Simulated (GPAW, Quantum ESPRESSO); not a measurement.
The Si K edge of atom 2 in SiOs (Pm-3m), with 8 Os at 2.54 Å and 6 Si at 2.94 Å (cube and octahedron, as in bcc, site symmetry m-3m), was computed in 2 ways: excited-electron core hole (neutral cell) and no core hole. Program and functional: Quantum ESPRESSO XSpectra, LDA, without spin-orbit coupling, Lorentzian half width 0.3 eV up to 4 eV, rising linearly to 2.5 eV at 25 eV; cells of 2 and 16 atoms (the run without a hole in the smaller).

Each run is counted from its own lowest empty level or Fermi level and scaled to a mean of 1 over its first 20 eV.

```
E (eV)  run 1  run 2
 -2.00   0.04   0.06
 -1.25   0.05   0.09
 -0.50   0.09   0.19
  0.25   0.29   0.67
  1.00   0.69   1.47
  1.75   0.81   1.23
  2.50   0.78   1.46
  3.25   0.88   1.29
  4.00   0.83   1.77
  4.75   1.12   1.78
  5.50   1.45   1.60
  6.25   1.77   1.52
  7.00   1.79   1.10
  7.75   1.26   0.83
  8.50   0.99   0.85
  9.25   1.01   0.94
 10.00   1.11   0.98
 10.75   1.16   0.93
 11.50   1.09   0.92
 12.25   1.10   0.91
 13.00   1.11   0.85
 13.75   1.07   0.80
 14.50   1.02   0.77
 15.25   0.98   0.72
 16.00   0.92   0.67
 16.75   0.84   0.63
 17.50   0.77   0.59
 18.25   0.71   0.55
 19.00   0.65   0.53
 19.75   0.61   0.53
 20.50   0.60   0.56
 21.25   0.60   0.61
 22.00   0.64   0.70
 22.75   0.70   0.79
 23.50   0.77   0.88
 24.25   0.86   0.93
 25.00   0.93   0.96
 25.75   0.99   0.98
 26.50   1.03   0.97
 27.25   1.04   0.97
 28.00   1.04   0.96
 28.75   1.05   0.96
 29.50   1.06   0.95
 30.25   1.07   0.94
 31.00   1.07   0.93
 31.75   1.07   0.92
```

Q: Which run is which?

Run 1: no core hole (area from −2 to 6 eV 5.5, main maxima 1.5 eV (0.89), 3.5 eV (0.95), 6.7 eV (1.92) and 10.7 eV (1.16)). Run 2: excited-electron core hole (neutral cell) (area from −2 to 6 eV 8.9, main maxima 1.2 eV (1.65), 2.5 eV (1.48), 3.9 eV (1.79) and 5.0 eV (1.81)). With each curve scaled to its own mean, the area from −2 to 6 eV with the hole is 8.9 against 5.5, and the centre of weight from −1 to 20 eV moves by -1.5 eV: the hole pulls the absorber's empty states down.

Measured cost of this study's runs, whether or not they are used above (LDA, SiOs, cutoff 54 Ry), on shared hosts:

| program | run | atoms | k-mesh | core hole | hardware | wall time |
| --- | --- | --- | --- | --- | --- | --- |
| Quantum ESPRESSO's pw.x | SCF | 2 | 9×9×9 | – | 4 MPI ranks of Arm Neoverse V2 | 2.3 s |
| Quantum ESPRESSO's xspectra.x | a stored spectrum broadened anew | 2 | 10×10×10 | – | 1 thread of Arm Neoverse V2 | 6.8 s |
| Quantum ESPRESSO's pw.x | SCF | 16 | 5×5×5 | XCH | 4 MPI ranks of Arm Neoverse V2 | 63 s |
| Quantum ESPRESSO's xspectra.x | a stored spectrum broadened anew | 16 | 5×5×5 | XCH | 1 thread of Arm Neoverse V2 | 2.4 s |

Each time is that of one step. Some steps read the files of earlier runs, which need not all be listed here.

[Banner, clock and machine lines of the logs are left out without a mark of their own.]

[Logs are printed without paths, hosts, clocks, repeated set-up lines and the standing remarks that a program may print on its own settings, such as how far it seeks lower states.]

[Hosts, paths, dates, database ids (printed as entryN), source tags and the programs' standing remarks are cut or masked in the printed files.]

[Lists of maxima count a maximum above −3 eV only where it reaches 4 % of the highest in the window and stands out from its surroundings by 2 % of it (1.5 % where it reaches 55 %); shoulders and weaker maxima are passed over, and of the rest the first, up to two pre-edge ones and the few strongest are named.]

[This study's Quantum ESPRESSO runs used version 7.5.]
